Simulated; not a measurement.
# BP (F-43m): ε∞ against k divisions along a1, fitted and tested on a withheld row

System: BP (F-43m), 1 B and 1 P in the cell. Cell as run: a = 3.175, b = 3.175, c = 3.175 Å, angles 60.0, 60.0, 60.0°, 2 atoms. From the study “BP (F-43m): the dielectric response against the k mesh”.

Method: DFT LDA, scalar-relativistic, plane waves, PAW; PAW set soft_1. Settings shared by all rows: cutoff 420 eV. The highest mode without the field stays within 1 cm⁻¹ of its last value from 8 divisions on. The PAW files were made for PBE; the program adapts parts of them to the functional of the run, but their partial waves stay those of PBE, an approximation that was not tested in this session. Only the zone centre was solved, so an instability at another wavevector cannot show here.

One cell throughout; the field response is solved on the k mesh of the run itself.

Results; the value marked ? is withheld:

```
k divisions along a1     ε∞
                   4  7.816
                   6  8.691
                   8  9.020
                  10  9.131
                  12      ?
                  14  9.179
                  16  9.182
                  20  9.184
```

**Question.** Choose a law, fit it, and give the withheld ε∞ (k divisions along a1 = 12).

**Law.** In an insulator the error of a k mesh falls about exponentially with the number of divisions N, so ε∞ is a straight line in u = exp(−N/N₀); trying N₀ in steps of 0.1 on the rows given, the residuals are least at N₀ = 1.8. Only rows from 6 divisions up are used. In symbols, ε∞ = c0 + c1 u.

**Fit.** Least squares on 6 rows: the means are 0.00864262 for u and 9.0645 for the value; the sums about the means are Sxx = 9.7753e-4 and Sxy = -0.0135238. So c1 = Sxy/Sxx = -13.8347 and c0 = 9.0645 − c1 × 0.00864262 = 9.18407.

```csv
k divisions along a1,computed,fit,computed − fit
6,8.691,8.6905,0.0005
8,9.020,9.0216,-0.0016
10,9.131,9.1306,0.0004
14,9.179,9.1783,0.0007
16,9.182,9.1822,-0.0002
20,9.184,9.1839,0.0001
```

The intercept, 9.1841, is this law's estimate for an infinitely dense mesh; one exponential need not hold in the tail.

**Prediction.** At k divisions along a1 = 12 the law predicts 9.1665. The computed value is 9.167, within one unit of its last digit of the prediction. The row lies between fitted rows, so this is an interpolation. The miss is of the size of the rounding of the printed values.

Wall times in the study that this comes from, which may hold more runs than are used here (LDA, BP, 2 atoms, cutoff 420 eV), all on 4 threads of AMD EPYC 7B13 (Zen 3), shared host:

| run | k-mesh | wall time |
| --- | --- | --- |
| cell relaxation | 10×10×10 | 1.8 s |
| cell relaxation | 12×12×12 | 1.7 s |
| DFPT phonons | 4×4×4 | 0.75 s |
| DFPT phonons | 6×6×6 | 1.1 s |
| DFPT phonons | 8×8×8 | 1.9 s |
| DFPT phonons | 10×10×10 | 3.2 s |
| DFPT phonons | 12×12×12 | 4.9 s |
| DFPT phonons | 14×14×14 | 7.3 s |
| DFPT phonons | 16×16×16 | 10 s |
| DFPT phonons | 20×20×20 | 19 s |

[Logs are printed without paths, hosts, clocks, repeated set-up lines and the standing remarks that a program may print on its own settings, such as how far it seeks lower states.]

[Hosts, paths, dates, database ids (printed as entryN), source tags and the programs' standing remarks are cut or masked in the printed files.]
